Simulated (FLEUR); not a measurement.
# MnS (Rambergite): a list in the functional, part 3 of 4

How far do the magnetic results of MnS (Rambergite) hang on the functional?

FLEUR MaX-R8.1; several functionals, all with U = 4 eV on Mn d; all-electron FLAPW, Dirac cores, scalar-relativistic bands.

So far, largest spin moment in the muffin-tin sphere (μB): step 2 (rung 1 (LDA (VWN)), start ferro ++, LDA LAPW, FLEUR) 4.70; step 5 (PBE LAPW, antiferromagnetic, start moments [4.5, -4.5, 0.0 …) 4.66; step 6 (PBEsol LAPW) 4.72; step 7 (PBEsol LAPW, antiferromagnetic, start moments [4.5, -4.5, 0.0 …) 4.65; step 8 (revPBE LAPW) 4.74.

The database entry behind the starting cell differs from later determinations by our own check (about 0.3 % short against later determinations), so it need not match the best structure at ambient conditions.

## Step 9: Set 4 (revPBE), start antiferro +-

Level of this step: revPBE with U = 4 eV on Mn d; all-electron FLAPW, Dirac cores, scalar-relativistic bands (FLEUR).

The input, inp.xml:

```
<?xml version="1.0" encoding="UTF-8" standalone="no"?>
<fleurInput fleurInputVersion="0.39">
   <comment>
      MnS
   </comment>
   <calculationSetup>
      <cutoffs Kmax="4.29" Gmax="12.9" GmaxXC="12.9" numbands="0"/>
      <scfLoop itmax="130" minDistance="0.0001" maxIterBroyd="15" imix="Anderson" alpha="0.05" precondParam="0.0" spinf="2.0" sdNocoIR="T"/>
      <coreElectrons ctail="T" frcor="F" kcrel="0" coretail_lmax="0"/>
      <xcFunctional name="rpbe" relativisticCorrections="F"/>
      <magnetism jspins="2"/>
      <soc l_soc="F" theta="0.0" phi="0.0" spav="F"/>
      <expertModes spex="0" secvar="F"/>
      <geometryOptimization l_f="F" forcealpha="1.0" forcemix="BFGS" epsdisp="0.00001" epsforce="0.00001"/>
      <ldaU l_linMix="F" mixParam="0.05" spinf="1.0"/>
   </calculationSetup>
   <cell>
      <bzIntegration valenceElectrons="42.0" mode="hist" fermiSmearingEnergy="0.00293995">
         <kPointListSelection listName="default-1"/>
         <xi:include xmlns:xi="http://www.w3.org/2001/XInclude" href="kpts.xml"> </xi:include>
      </bzIntegration>
      <xi:include xmlns:xi="http://www.w3.org/2001/XInclude" href="sym.xml"> </xi:include>
      <bulkLattice scale="1.0">
         <bravaisMatrix>
            <row-1>    7.5135510713529081     0.0000000000188973     0.0000000000000000</row-1>
            <row-2>   -3.7567755356859025     6.5069261004216132     0.0000000000000000</row-2>
            <row-3>    0.0000000000000000     0.0000000000000000    12.1547184334272007</row-3>
         </bravaisMatrix>
      </bulkLattice>
   </cell>
   <atomSpecies>
      <species name="Manganese 4.500" element="Mn" atomicNumber="25">
         <mtSphere radius="2.69" gridPoints="889" logIncrement="0.014"/>
         <atomicCutoffs lmax="12" lnonsphr="8"/>
         <electronConfig flipSpins="F">
            <coreConfig>(1s1/2) (2s1/2) (2p1/2) (2p3/2)</coreConfig>
            <valenceConfig>(3s1/2) (3p1/2) (3p3/2) (4s1/2) (3d3/2) (3d5/2)</valenceConfig>
            <stateOccupation state="(3d3/2)" spinUp="1.75" spinDown="0.25"/>
            <stateOccupation state="(3d5/2)" spinUp="3.0" spinDown="0.0"/>
         </electronConfig>
         <energyParameters s="4" p="4" d="3" f="4"/>
         <ldaU l="2" U="4.0" J="0.0" l_amf="F"/>
         <lo type="SCLO" l="0" n="3" eDeriv="0"/>
         <lo type="SCLO" l="1" n="3" eDeriv="0"/>
      </species>
      <species name="Manganese -4.500" element="Mn" atomicNumber="25">
         <mtSphere radius="2.69" gridPoints="889" logIncrement="0.014"/>
         <atomicCutoffs lmax="12" lnonsphr="8"/>
         <electronConfig flipSpins="F">
            <coreConfig>(1s1/2) (2s1/2) (2p1/2) (2p3/2)</coreConfig>
            <valenceConfig>(3s1/2) (3p1/2) (3p3/2) (4s1/2) (3d3/2) (3d5/2)</valenceConfig>
            <stateOccupation state="(3d3/2)" spinUp="0.25" spinDown="1.75"/>
            <stateOccupation state="(3d5/2)" spinUp="0.0" spinDown="3.0"/>
         </electronConfig>
         <energyParameters s="4" p="4" d="3" f="4"/>
         <ldaU l="2" U="4.0" J="0.0" l_amf="F"/>
         <lo type="SCLO" l="0" n="3" eDeriv="0"/>
         <lo type="SCLO" l="1" n="3" eDeriv="0"/>
      </species>
      <species name="Sulfur (S)" element="S" atomicNumber="16">
         <mtSphere radius="1.75" gridPoints="579" logIncrement="0.02"/>
         <atomicCutoffs lmax="12" lnonsphr="8"/>
         <electronConfig flipSpins="F">
            <coreConfig>(1s1/2) (2s1/2) (2p1/2) (2p3/2)</coreConfig>
            <valenceConfig>(3s1/2) (3p1/2) (3p3/2)</valenceConfig>
            <stateOccupation state="(3p1/2)" spinUp="0.666667" spinDown="0.666667"/>
            <stateOccupation state="(3p3/2)" spinUp="1.333333" spinDown="1.333333"/>
         </electronConfig>
         <energyParameters s="3" p="3" d="3" f="4"/>
      </species>
   </atomSpecies>
   <atomGroups>
      <atomGroup species="Manganese 4.500">
         <relPos label="                   1">1.000/3.000 -1.000/3.000 .0000000000</relPos>
         <force calculate="T" relaxXYZ="TTT"/>
      </atomGroup>
      <atomGroup species="Manganese -4.500">
         <relPos label="                   2">-1.000/3.000 1.000/3.000 1.000/2.000</relPos>
         <force calculate="T" relaxXYZ="TTT"/>
      </atomGroup>
      <atomGroup species="Sulfur (S)">
         <relPos label="                   3">1.000/3.000 -1.000/3.000 .3850000000</relPos>
         <force calculate="T" relaxXYZ="TTT"/>
      </atomGroup>
      <atomGroup species="Sulfur (S)">
         <relPos label="                   4">-1.000/3.000 1.000/3.000 -.1150000000</relPos>
         <force calculate="T" relaxXYZ="TTT"/>
      </atomGroup>
   </atomGroups>
   <output dos="F" band="F" slice="F">
      <bandDOS minEnergy="-.5*Htr" maxEnergy="0.5*Htr" sigma="0.015" storeEVData="T"/>
      <plotting iplot="0" polar="F">
         <plot TwoD="T" vec1="  1.0  0.0  0.0" vec2="  0.0  1.0  0.0" vec3="  0.0  0.0  1.0" zero="  0.0  0.0  0.0" file="plot"/>
      </plotting>
      <moessbauerParams electricFieldGradient="F" isomerShift="F" coreHyperfine="F" valenceHyperfine="F"/>
   </output>
</fleurInput>
```

The input, crystal.txt:

```
MnS
&input film=F cartesian=F /
3.97599999997  0.00000000001  0.00000000000
-1.98799999999  3.44331700542  0.00000000000
0.00000000000  0.00000000000  6.43200000000
1.8897261246
1.0 1.0 1.0

4
25 0.33333333333  0.66666666667  0.00000000000 : 4.500
25 0.66666666667  0.33333333333  0.50000000000 : -4.500
16 0.33333333333  0.66666666667  0.38500000000
16 0.66666666667  0.33333333333  0.88500000000

&kpt div1=6 div2=6 div3=6 gamma=T /
```

Started as:

```console
> OMP_NUM_THREADS=1 inpgen -f crystal.txt > inpgen.log  # inp.xml is then edited as shown
> OMP_NUM_THREADS=1 mpirun -n 2 fleur_MPI > fleur.log
```

The program printed:

```text
[banner, memory and clock lines left out]
Welcome to FLEUR        (www.flapw.de)
      MaX-Release 8.1          (www.max-centre.eu)

 ========== k-point set info ==========
 Selected k-point list: default-1
 k-point list type: mesh
 6 x 6 x 6
 Number of k points: 34

 [... set-up left out ...]
 no density matrix found ... skipping LDA+U
 Reset of history
 Iteration:     1   Distance:       8.94619371 me/bohr^3
 Iteration:     2   Distance:       8.61346883 me/bohr^3
 Iteration:     3   Distance:       7.93490182 me/bohr^3
 Iteration:     4   Distance:       4.11354858 me/bohr^3
[...]
[... left out ...]
            <freeEnergy value="-3116.1548238857"/>
            <extrapolationTo0K value="-3116.1548238857"/>
         </totalEnergy>
         [... left out ...]
         <ldaUDensityMatrixConvergence>
            <distance spin="1" distance="0.000001"/>
            <distance spin="2" distance="0.000002"/>
         </ldaUDensityMatrixConvergence>
         <densityConvergence units="me/bohr^3">
            <chargeDensity spin="1" distance="0.0000497258"/>
            <chargeDensity spin="2" distance="0.0000556413"/>
            <overallChargeDensity distance="0.0000663294"/>
            <spinDensity distance="0.0000820831"/>
         </densityConvergence>
      </iteration>
```

Elapsed: 6.6 min, on 2 MPI ranks of Arm Neoverse V2, shared host; peak memory 0.34 GiB; 13 min of CPU time.

This step gave:

- free energy: -84794.8925 eV
- program's band gap on this mesh (in a metal only a level spacing): 2.467 eV
- magnetization: 0 μB
- final state: antiferromagnetic
- largest moment: 4.670 μB

This start lies -49.2 meV a seeded atom from the first, a change of +0.3 meV since set 3; its largest moment is 4.67 μB.

## Step 10: Set 5 (Wu-Cohen GGA), start ferro ++

inp.xml, as its differences from that of step 9:

```diff
@@ -9,3 +9,3 @@
       <coreElectrons ctail="T" frcor="F" kcrel="0" coretail_lmax="0"/>
-      <xcFunctional name="rpbe" relativisticCorrections="F"/>
+      <xcFunctional name="wc" relativisticCorrections="F"/>
       <magnetism jspins="2"/>
@@ -45,16 +45,2 @@
       </species>
-      <species name="Manganese -4.500" element="Mn" atomicNumber="25">
-         <mtSphere radius="2.69" gridPoints="889" logIncrement="0.014"/>
-         <atomicCutoffs lmax="12" lnonsphr="8"/>
-         <electronConfig flipSpins="F">
-            <coreConfig>(1s1/2) (2s1/2) (2p1/2) (2p3/2)</coreConfig>
-            <valenceConfig>(3s1/2) (3p1/2) (3p3/2) (4s1/2) (3d3/2) (3d5/2)</valenceConfig>
-            <stateOccupation state="(3d3/2)" spinUp="0.25" spinDown="1.75"/>
-            <stateOccupation state="(3d5/2)" spinUp="0.0" spinDown="3.0"/>
-         </electronConfig>
-         <energyParameters s="4" p="4" d="3" f="4"/>
-         <ldaU l="2" U="4.0" J="0.0" l_amf="F"/>
-         <lo type="SCLO" l="0" n="3" eDeriv="0"/>
-         <lo type="SCLO" l="1" n="3" eDeriv="0"/>
-      </species>
       <species name="Sulfur (S)" element="S" atomicNumber="16">
@@ -74,5 +60,2 @@
          <relPos label="                   1">1.000/3.000 -1.000/3.000 .0000000000</relPos>
-         <force calculate="T" relaxXYZ="TTT"/>
-      </atomGroup>
-      <atomGroup species="Manganese -4.500">
          <relPos label="                   2">-1.000/3.000 1.000/3.000 1.000/2.000</relPos>
@@ -82,5 +65,2 @@
          <relPos label="                   3">1.000/3.000 -1.000/3.000 .3850000000</relPos>
-         <force calculate="T" relaxXYZ="TTT"/>
-      </atomGroup>
-      <atomGroup species="Sulfur (S)">
          <relPos label="                   4">-1.000/3.000 1.000/3.000 -.1150000000</relPos>
```

crystal.txt, as its differences from that of step 9:

```diff
@@ -10,3 +10,3 @@
 25 0.33333333333  0.66666666667  0.00000000000 : 4.500
-25 0.66666666667  0.33333333333  0.50000000000 : -4.500
+25 0.66666666667  0.33333333333  0.50000000000 : 4.500
 16 0.33333333333  0.66666666667  0.38500000000
```

The program printed:

```text
[banner, memory and clock lines left out]
Welcome to FLEUR        (www.flapw.de)
      MaX-Release 8.1          (www.max-centre.eu)

 ========== k-point set info ==========
 Selected k-point list: default-1
 k-point list type: mesh
 6 x 6 x 6
 Number of k points: 28

 [... set-up left out ...]
 no density matrix found ... skipping LDA+U
 Reset of history
 Iteration:     1   Distance:       8.59933902 me/bohr^3
 Iteration:     2   Distance:       8.24943202 me/bohr^3
 Iteration:     3   Distance:       7.60439182 me/bohr^3
 Iteration:     4   Distance:       3.95537748 me/bohr^3
[...]
[... left out ...]
            <freeEnergy value="-3114.4272552074"/>
            <extrapolationTo0K value="-3114.4272552074"/>
         </totalEnergy>
         [... left out ...]
         <ldaUDensityMatrixConvergence>
            <distance spin="1" distance="0.000007"/>
            <distance spin="2" distance="0.000005"/>
         </ldaUDensityMatrixConvergence>
         <densityConvergence units="me/bohr^3">
            <chargeDensity spin="1" distance="0.0003170602"/>
            <chargeDensity spin="2" distance="0.0001935267"/>
            <overallChargeDensity distance="0.0004018152"/>
            <spinDensity distance="0.0003383845"/>
         </densityConvergence>
      </iteration>
```

Wall time 4.3 min (2 MPI ranks); peak memory 0.25 GiB.

The run was cut off at its time limit.

After 16 cycles the density distance stands at 1.1e-4 me/bohr³, still falling.

## Step 11: Set 5 (Wu-Cohen GGA), start antiferro +-

inp.xml, as its differences from that of step 10:

```diff
@@ -45,2 +45,16 @@
       </species>
+      <species name="Manganese -4.500" element="Mn" atomicNumber="25">
+         <mtSphere radius="2.69" gridPoints="889" logIncrement="0.014"/>
+         <atomicCutoffs lmax="12" lnonsphr="8"/>
+         <electronConfig flipSpins="F">
+            <coreConfig>(1s1/2) (2s1/2) (2p1/2) (2p3/2)</coreConfig>
+            <valenceConfig>(3s1/2) (3p1/2) (3p3/2) (4s1/2) (3d3/2) (3d5/2)</valenceConfig>
+            <stateOccupation state="(3d3/2)" spinUp="0.25" spinDown="1.75"/>
+            <stateOccupation state="(3d5/2)" spinUp="0.0" spinDown="3.0"/>
+         </electronConfig>
+         <energyParameters s="4" p="4" d="3" f="4"/>
+         <ldaU l="2" U="4.0" J="0.0" l_amf="F"/>
+         <lo type="SCLO" l="0" n="3" eDeriv="0"/>
+         <lo type="SCLO" l="1" n="3" eDeriv="0"/>
+      </species>
       <species name="Sulfur (S)" element="S" atomicNumber="16">
@@ -60,2 +74,5 @@
          <relPos label="                   1">1.000/3.000 -1.000/3.000 .0000000000</relPos>
+         <force calculate="T" relaxXYZ="TTT"/>
+      </atomGroup>
+      <atomGroup species="Manganese -4.500">
          <relPos label="                   2">-1.000/3.000 1.000/3.000 1.000/2.000</relPos>
@@ -65,2 +82,5 @@
          <relPos label="                   3">1.000/3.000 -1.000/3.000 .3850000000</relPos>
+         <force calculate="T" relaxXYZ="TTT"/>
+      </atomGroup>
+      <atomGroup species="Sulfur (S)">
          <relPos label="                   4">-1.000/3.000 1.000/3.000 -.1150000000</relPos>
```

crystal.txt, as its differences from that of step 10:

```diff
@@ -10,3 +10,3 @@
 25 0.33333333333  0.66666666667  0.00000000000 : 4.500
-25 0.66666666667  0.33333333333  0.50000000000 : 4.500
+25 0.66666666667  0.33333333333  0.50000000000 : -4.500
 16 0.33333333333  0.66666666667  0.38500000000
```

The program printed:

```text
[banner, memory and clock lines left out]
Welcome to FLEUR        (www.flapw.de)
      MaX-Release 8.1          (www.max-centre.eu)

 ========== k-point set info ==========
 Selected k-point list: default-1
 k-point list type: mesh
 6 x 6 x 6
 Number of k points: 34

 [... set-up left out ...]
 no density matrix found ... skipping LDA+U
 Reset of history
 Iteration:     1   Distance:       8.50797512 me/bohr^3
 Iteration:     2   Distance:       8.23833606 me/bohr^3
 Iteration:     3   Distance:       7.59629560 me/bohr^3
 Iteration:     4   Distance:       4.03264359 me/bohr^3
[...]
[... left out ...]
            <freeEnergy value="-3114.4308990551"/>
            <extrapolationTo0K value="-3114.4308990551"/>
         </totalEnergy>
         [... left out ...]
         <ldaUDensityMatrixConvergence>
            <distance spin="1" distance="0.000007"/>
            <distance spin="2" distance="0.000007"/>
         </ldaUDensityMatrixConvergence>
         <densityConvergence units="me/bohr^3">
            <chargeDensity spin="1" distance="0.0001710885"/>
            <chargeDensity spin="2" distance="0.0001881508"/>
            <overallChargeDensity distance="0.0002556522"/>
            <spinDensity distance="0.0002529543"/>
         </densityConvergence>
      </iteration>
```

Wall time 5.8 min (2 MPI ranks); peak memory 0.34 GiB.

The run was cut off at its time limit.

After 16 cycles the density distance stands at 2.6e-4 me/bohr³, still falling.

## Step 12: Set 6 (PW91), start ferro ++

inp.xml, as its differences from that of step 11:

```diff
@@ -9,3 +9,3 @@
       <coreElectrons ctail="T" frcor="F" kcrel="0" coretail_lmax="0"/>
-      <xcFunctional name="wc" relativisticCorrections="F"/>
+      <xcFunctional name="pw91" relativisticCorrections="F"/>
       <magnetism jspins="2"/>
@@ -45,16 +45,2 @@
       </species>
-      <species name="Manganese -4.500" element="Mn" atomicNumber="25">
-         <mtSphere radius="2.69" gridPoints="889" logIncrement="0.014"/>
-         <atomicCutoffs lmax="12" lnonsphr="8"/>
-         <electronConfig flipSpins="F">
-            <coreConfig>(1s1/2) (2s1/2) (2p1/2) (2p3/2)</coreConfig>
-            <valenceConfig>(3s1/2) (3p1/2) (3p3/2) (4s1/2) (3d3/2) (3d5/2)</valenceConfig>
-            <stateOccupation state="(3d3/2)" spinUp="0.25" spinDown="1.75"/>
-            <stateOccupation state="(3d5/2)" spinUp="0.0" spinDown="3.0"/>
-         </electronConfig>
-         <energyParameters s="4" p="4" d="3" f="4"/>
-         <ldaU l="2" U="4.0" J="0.0" l_amf="F"/>
-         <lo type="SCLO" l="0" n="3" eDeriv="0"/>
-         <lo type="SCLO" l="1" n="3" eDeriv="0"/>
-      </species>
       <species name="Sulfur (S)" element="S" atomicNumber="16">
@@ -74,5 +60,2 @@
          <relPos label="                   1">1.000/3.000 -1.000/3.000 .0000000000</relPos>
-         <force calculate="T" relaxXYZ="TTT"/>
-      </atomGroup>
-      <atomGroup species="Manganese -4.500">
          <relPos label="                   2">-1.000/3.000 1.000/3.000 1.000/2.000</relPos>
@@ -82,5 +65,2 @@
          <relPos label="                   3">1.000/3.000 -1.000/3.000 .3850000000</relPos>
-         <force calculate="T" relaxXYZ="TTT"/>
-      </atomGroup>
-      <atomGroup species="Sulfur (S)">
          <relPos label="                   4">-1.000/3.000 1.000/3.000 -.1150000000</relPos>
```

crystal.txt, as its differences from that of step 11:

```diff
@@ -10,3 +10,3 @@
 25 0.33333333333  0.66666666667  0.00000000000 : 4.500
-25 0.66666666667  0.33333333333  0.50000000000 : -4.500
+25 0.66666666667  0.33333333333  0.50000000000 : 4.500
 16 0.33333333333  0.66666666667  0.38500000000
```

The program printed:

```text
[banner, memory and clock lines left out]
Welcome to FLEUR        (www.flapw.de)
      MaX-Release 8.1          (www.max-centre.eu)

 ========== k-point set info ==========
 Selected k-point list: default-1
 k-point list type: mesh
 6 x 6 x 6
 Number of k points: 28

 [... set-up left out ...]
 no density matrix found ... skipping LDA+U
 Reset of history
 Iteration:     1   Distance:       8.96554943 me/bohr^3
 Iteration:     2   Distance:       8.47211803 me/bohr^3
 Iteration:     3   Distance:       7.79353489 me/bohr^3
 Iteration:     4   Distance:       4.04114243 me/bohr^3
[...]
[... left out ...]
            <freeEnergy value="-3116.6725771440"/>
            <extrapolationTo0K value="-3116.6725771440"/>
         </totalEnergy>
         [... left out ...]
         <ldaUDensityMatrixConvergence>
            <distance spin="1" distance="0.045379"/>
            <distance spin="2" distance="0.024004"/>
         </ldaUDensityMatrixConvergence>
         <densityConvergence units="me/bohr^3">
            <chargeDensity spin="1" distance="2.9821784449"/>
            <chargeDensity spin="2" distance="2.3830349720"/>
            <overallChargeDensity distance="4.0411424283"/>
            <spinDensity distance="3.5796167092"/>
         </densityConvergence>
      </iteration>
```

Wall time 96 s (2 MPI ranks); peak memory 0.22 GiB.

The run was cut off at its time limit.

[end of part 3 of 4]

[Logs and program files are shortened in this print: banners, set-up blocks, solver, clock and traceback lines can be left out without a mark of their own.]

[Logs are printed without paths, hosts, clocks, repeated set-up lines and the standing remarks that a program may print on its own settings, such as how far it seeks lower states.]

[Hosts, paths, dates, database ids (printed as entryN), source tags and the programs' standing remarks are cut or masked in the printed files.]

[Where a cell is said to come from a database of computed structures, the database is the Materials Project.]
